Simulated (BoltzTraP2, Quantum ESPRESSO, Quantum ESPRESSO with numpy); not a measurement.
# What limits the mobility in TlCl, part 2 of 2

Aim: how strongly do carriers in TlCl couple to the lattice, and what mobility can be expected? The cell was relaxed beforehand at this level; its volume lies 11.5 % under that of the starting entry.

Quantum ESPRESSO 7.5; DFT LDA, scalar-relativistic, plane waves, GBRV ultrasoft pseudopotentials.

So far. Step 5 (Linear response at Γ): The sum of the Born charges reaches 0.10 e in its largest component instead of zero, a small numerical miss. Step 6 (dynmat.x): The highest mode in this list at Γ, 67.8 cm⁻¹, is mostly motion of Cl (85 % of the kinetic energy). The infrared spectrum is led by the line at 68 cm⁻¹ (T_1u G_15 G_4- I).

The database entry behind the starting cell differs from later determinations by our own check (0.1 to 0.3 % short, probably kX units), so it need not match the best structure at ambient conditions.

### 8. Models fed with these numbers

The masses and dielectric data now enter closed formulas: Feynman's polaron for polar coupling, and, with the potentials and the stiffness, relaxation times for acoustic, polar and impurity scattering.

This step: DFT LDA, scalar-relativistic, plane waves, GBRV ultrasoft pseudopotentials (Quantum ESPRESSO with numpy post-processing).

This step gave:

```
electron hydrogenic level          : 1.65 meV, effective-mass donor or acceptor, conductivity mass and static constant
electron bohr radius               : 112 Å
hole hydrogenic level              : 2.67 meV, effective-mass donor or acceptor, conductivity mass and static constant
hole bohr radius                   : 69 Å
Fröhlich estimate of the gap shift : -65.2 meV, zero-point, weak-coupling estimate
Wannier exciton binding            : 33.5, 1.02 meV, with eps_inf and with eps_static
```

Parabolic valleys; elastic rates added, polar scattering with in-scattering (Rode's ladder). Electrons at 300 K, model:

```
n = N_ionised (cm^-3)  mobility (cm²/Vs)  |S| (uV/K)  conductivity (S/cm)  power factor (uW/cm K²)
              1.00e15                157         978               0.0252                   0.0241
              1.00e16                157         780                0.252                    0.153
              1.00e17                157         582                 2.51                    0.851
              1.00e18                154         388                 24.8                     3.72
              1.00e19                160         205                  257                     10.8
              1.00e20                232          65                 3710                     15.5
```

Parabolic valleys; elastic rates added, polar scattering with in-scattering (Rode's ladder). Holes at 300 K, model:

```
n = N_ionised (cm^-3)  mobility (cm²/Vs)  |S| (uV/K)  conductivity (S/cm)  power factor (uW/cm K²)
              1.00e15               73.7        1051               0.0118                    0.013
              1.00e16               73.7         852                0.118                   0.0858
              1.00e17               73.5         654                 1.18                    0.504
              1.00e18               72.7         458                 11.6                     2.45
              1.00e19               72.2         270                  116                     8.42
              1.00e20               91.5         106                 1470                     16.5
```

Isotropic Froehlich model, one effective LO mode; binding, v, w, mass and radius near 0 K, while the mobility takes v and w at 300 K. Polarons, by row:

```
 carrier  Froehlich alpha  alpha hw (meV)  Feynman binding energy (meV)     v     w  model mass v²/w² (band masses)  radius (Å)  Hellwarth mobility at 300 K (cm²/Vs)
electron             1.39            28.1                          28.7  3.11  2.76                            1.27        66.2                                   122
    hole             1.85            37.1                          38.2  3.17  2.69                            1.39        43.1                                  52.7
```

300 K, model. Mobility against carriers; values in cm²/Vs:

```
carriers (cm^-3)  electron, mobility  hole, mobility
          1.0e15                 157            73.7
          1.0e16                 157            73.7
          1.0e17                 157            73.5
          1.0e18                 154            72.7
          1.0e19                 160            72.2
          1.0e20                 232            91.5
```

Models at n = N_ionised = 1e16 cm^-3; no intervalley or optical deformation scattering. Table of electron mobility by temperature; values in cm²/Vs:

```
temperature (K)  Hellwarth polaron  acoustic  polar optical  impurity  total
            100                391     37300           1010     2.0e5    957
            150                220     20300            391     3.2e5    381
            200                165     13200            247     4.6e5    242
            300                122      7180            162     7.6e5    157
            400                102      4660            131     1.1e6    127
            500               90.4      3340            115     1.4e6    110
            700               76.2      2010           95.9     2.2e6   89.9
```

Models at n = N_ionised = 1e16 cm^-3; no intervalley or optical deformation scattering. Table of hole mobility by temperature; values in cm²/Vs:

```
temperature (K)  Hellwarth polaron  acoustic  polar optical  impurity  total
            100                164     22400            470     1.5e5    452
            150               93.3     12200            182     2.4e5    179
            200               70.5      7930            115     3.5e5    113
            300               52.7      4320           75.3     5.8e5   73.7
            400               44.6      2800           61.1     8.4e5   59.5
            500               39.8      2010           53.5     1.1e6   51.6
            700               33.8      1210           44.7     1.7e6   42.5
```

Formulas: α = (e²/4πε₀ħ)(1/ε∞ − 1/ε₀)√(m/2ħω) with the density-of-states mass of one valley; Feynman's variational v and w at temperature (Ōsaka), with Hellwarth's mobility on the conductivity mass; acoustic rate ∝ D² kT g(E)/C; Brooks–Herring impurities; elastic rates added at each energy, and the polar term solved with its in-scattering on Rode's ladder of energies E ± ħω; hydrogenic level 13.6 eV · m/ε₀² on the conductivity mass. The relaxation-time rows were computed again from the same inputs, since a first pass had left out the in-scattering and read low.

The models took:

| Property | Result |
| --- | --- |
| masses from | DFT LDA, scalar-relativistic, plane waves, GBRV ultrasoft pseudopotentials  |
| coupling from | DFT LDA, scalar-relativistic, plane waves, GBRV ultrasoft pseudopotentials  |
| ε∞ | 6.825  |
| ε static | 39.1  |
| LO energy | 20.12 meV, effective (Hellwarth-Biaggio B) |
| longitudinal modulus | 59.5 GPa |
| potential reference | electrostatic potential at the nuclei  |
| electron DOS mass | 0.197 m_e, one valley and band |
| electron conductivity mass | 0.186 m_e |
| electron valleys or bands | 3  |
| electron deformation potential | 5.58 eV (0.5 at least) |
| hole DOS mass | 0.344 m_e, one valley and band |
| hole conductivity mass | 0.3 m_e |
| hole valleys or bands | 3  |
| hole deformation potential | 3.73 eV (0.5 at least) |

### 9. Outcome

- electron polaron: α = 1.39, binding 28.7 meV, Hellwarth mobility (polar modes) 122 cm²/Vs at 300 K
- hole polaron: α = 1.85, binding 38.2 meV, Hellwarth mobility (polar modes) 52.7 cm²/Vs at 300 K
- electron mobility, model, 300 K, 1e17 cm⁻³: 157 cm²/Vs
- hole mobility, model, 300 K, 1e17 cm⁻³: 73.5 cm²/Vs
- electron hydrogenic level: 1.65 meV, effective-mass donor or acceptor, conductivity mass and static constant
- electron bohr radius: 112 Å
- hole hydrogenic level: 2.67 meV, effective-mass donor or acceptor, conductivity mass and static constant
- hole bohr radius: 69 Å
- Fröhlich estimate of the gap shift: -65.2 meV, zero-point, weak-coupling estimate
- Wannier exciton binding: 33.5, 1.02 meV, with eps_inf and with eps_static

The relaxation-time mobilities include in-scattering, computed again from the inputs after a first pass without it. Both carriers couple with intermediate strength, and form large polarons of raised mass. The continuum model cannot tell whether a carrier traps itself on a few atoms, as holes do in many halides and oxides. Two models stand side by side: the polaron model dresses the carrier and counts polar modes alone, while the relaxation-time model keeps the bare mass and adds acoustic and impurity scattering, so their mobilities need not agree. Hellwarth's formula also reads low where kT is well under the phonon energy, by about 3kT/2ħω. For electrons at 300 K and 1e16 cm⁻³ the polar optical scattering limits the model's mobility. For holes at 300 K and 1e16 cm⁻³ the polar optical scattering limits the model's mobility. These are closed-form models on parabolic, isotropic bands, good for trends. They leave out intervalley, optical deformation and piezoelectric scattering, so where polar coupling is weak the mobilities can be several times too high, for holes up to ten times. Semilocal functionals usually give gaps that are too small, and light masses that are too light along with them. Spin–orbit coupling is left out, which can shift and split bands of the heavier elements.

Measured cost of this study's runs, whether or not they are used above (LDA, TlCl, 2 atoms, cutoff 40 Ry), on shared hosts:

| program | run | k-mesh | hardware | runs | wall time |
| --- | --- | --- | --- | --- | --- |
| Quantum ESPRESSO's pw.x | SCF | 6×6×6 | 4 MPI ranks of Arm Neoverse V2 | 1 | 5 s |
| Quantum ESPRESSO's pw.x | bands at fixed density | – | 4 MPI ranks of Arm Neoverse V2 | 1 | 13 s |
| Quantum ESPRESSO's ph.x | phonons by linear response | 6×6×6 | 4 MPI ranks of Arm Neoverse V2 | 1 | 37 s |
| Quantum ESPRESSO's dynmat.x | zone-centre modes, IR and Raman | 6×6×6 | 1 thread of Arm Neoverse V2 | 2 | 0.47 s each |

Each time is that of one step. Some steps read the files of earlier runs, which need not all be listed here.

[Launcher and loader lines and one remark on files are left out of these logs.]

[Logs are printed without paths, hosts, clocks, repeated set-up lines and the standing remarks that a program may print on its own settings, such as how far it seeks lower states.]

[Hosts, paths, dates, database ids (printed as entryN), source tags and the programs' standing remarks are cut or masked in the printed files.]
